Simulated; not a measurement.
# Dielectric function and optical constants of Ba2HN

What colour and refractive index does Ba2HN have at this level of theory?

Method: DFT, PBE, plane-wave PAW, default files, scalar-relativistic, independent-particle optical response without local fields.

## Step 1: The structure

The structure is trigonal, space group R-3m (No. 166). The conventional cell has a = 4.026 Å, b = 4.026 Å, c = 20.493 Å, α = 90.00°, β = 90.00°, γ = 120.00°. Nearest to Ba lie 3 N at 2.77 Å and 3 H at 3.01 Å. Nearest to N lie 6 Ba at 2.77 Å. H has 6 Ba at 3.01 Å nearest. Farther neighbours and most contacts between anions are not listed.

## Step 2: Ground state and bands

First the ground state: is it a metal or has it a gap?

This step: DFT, PBE, plane-wave PAW, default files, scalar-relativistic, ground state.

input.yaml reads:

```yaml
crystal:
  lattice:
    - [2.013, 1.1622060919, 6.831]
    - [-2.013, 1.1622060919, 6.831]
    - [0.0, -2.3244121838, 6.831]
  atoms:
    - { symbol: Ba, position: [0.75996, 0.75996, 0.75996] }
    - { symbol: Ba, position: [0.24004, 0.24004, 0.24004] }
    - { symbol: "N", position: [0.5, 0.5, 0.5] }
    - { symbol: H, position: [0.0, 0.0, 0.0] }
kpoints:
  mp_grid: { grid: [7, 7, 7] }
  band_path:
    path:
      - [[0.0, 0.0, 0.0], [0.5, 0.0, 0.0], [0.5, 0.18596441, -0.18596441]]
      - [[0.81403559, 0.5, 0.18596441], [0.5, 0.5, 0.5], [0.0, 0.0, 0.0], [0.3429822, 0.0, -0.3429822]]
      - [[0.6570178, 0.3429822, 0.0], [0.5, 0.5, 0.0], [0.6570178, 0.6570178, 0.18596441], [0.5, 0.5, 0.5]]
      - [[0.5, 0.0, 0.0], [0.81403559, 0.3429822, 0.3429822]]
    npoints: 6
scf:
  occupations: { method: fermi_dirac, width: 0.05 }
  n_extra_bands: 8
hamiltonian:
  xc: pbe
  pseudopotentials: { kind: paw }
output:
  forces: true
  stress: true
  populations: true
  write_bands: true
  write_density: true
  write_potential: true
  elf: true
  volumetric_format: npy
```

Run with:

```console
> dft run input.yaml --threads 4 --pin off --max-ram 8192MiB --backend cpu --events-out ev --progress --plain --runs-dir out
```

Planned after this: spectrum; static response with local fields. Settings of the main run: response mesh 10×10×10, line width 0.1 eV, cutoff 420 eV, fixed occupations.

What does the calculation give for the gap on the path; least direct gap on the path; electronic dielectric constant ε∞, mean over x, y and z; and main peak of Im epsilon, first axis?

Light drives vertical transitions, so the absorption sets in only above the least direct gap, 1.38 eV, apart from the broadening. At this level (PBE, independent particles) Ba2HN has a mean ε∞ = 7.24 (6.73 with local fields) and n = 2.77 at 1550 nm (E ∥ x); absorption sets in near 1.4 eV, and Im ε peaks at 3.1 eV (E ∥ x). The gap is indirect (1.08 eV), so absorption without phonons can begin only at the direct gap of 1.36 eV.

- gap on the path: 1.08 eV
- least direct gap on the path: 1.36 eV
- electronic dielectric constant ε∞, mean over x, y and z (by symmetry where fewer were run) (independent particles): 7.24
- absorption onset, first axis (α over 10⁴ cm⁻¹, or the direct gap if that lies higher): 1.39 eV
- main peak of Im epsilon, first axis: 3.11 eV
- photocurrent from vertical transitions in a film 500 nm thick on a perfect mirror (two passes), AM1.5G, no front reflection, all carriers collected: 32.5 mA/cm²
- electronic dielectric constant ε∞, mean over x, y and z (by symmetry where fewer were run) (static response with local fields): 6.73

Absorption passes 10⁴ cm⁻¹ from the direct gap on, 1.38 eV, in the infrared, so it absorbs across the visible. Distinct maxima of Im ε, read by a parabola through the highest points, lie at 2.35 eV (7.4), 3.11 eV (7.7), 3.84 eV (6.3) and 4.83 eV (7.0) for E ∥ x or y. The static values by axis are 7.24 (xy), 7.25 (z). The f-sum over the summed bands holds 23.7 of the cell's 26 electrons outside the frozen cores, 16 of which lie in bands more than 12 eV below the Fermi level, whose transitions come at higher energies. Up to 22 eV the strength has a mean oscillator energy of 7.0 eV, well above the main peak, so higher transitions carry much of it. In reflection the computed colour is faintly green: x = 0.313, y = 0.351, luminous reflectivity 34 %. With local fields and the functional's kernel the static response is 6.73 against 7.24 for independent particles (-7 %). In the base spectrum excitons and phonon-assisted transitions are missing, and so are local fields; PBE gaps are as a rule too small, which pulls the onset down and ε∞ up. In the base run ε includes the program's bounded estimate of what the bands above those summed add. Spin-orbit coupling is left out although heavy atoms are present.

Wall times in the study that this comes from, which may hold more runs than are used here (PBE, Ba2HN, 4 atoms, k-mesh 7×7×7, cutoff 420 eV), all on 4 threads of Arm Neoverse V2, shared host:

| run | dense mesh | wall time |
| --- | --- | --- |
| SCF and bands | – | 2.7 s |
| SCF and optical response | 10×10×10 | 50 s |
| dielectric response | – | 40 s |

[Logs are printed without paths, hosts, clocks, repeated set-up lines and the standing remarks that a program may print on its own settings, such as how far it seeks lower states.]

[Hosts, paths, dates, database ids (printed as entryN), source tags and the programs' standing remarks are cut or masked in the printed files.]
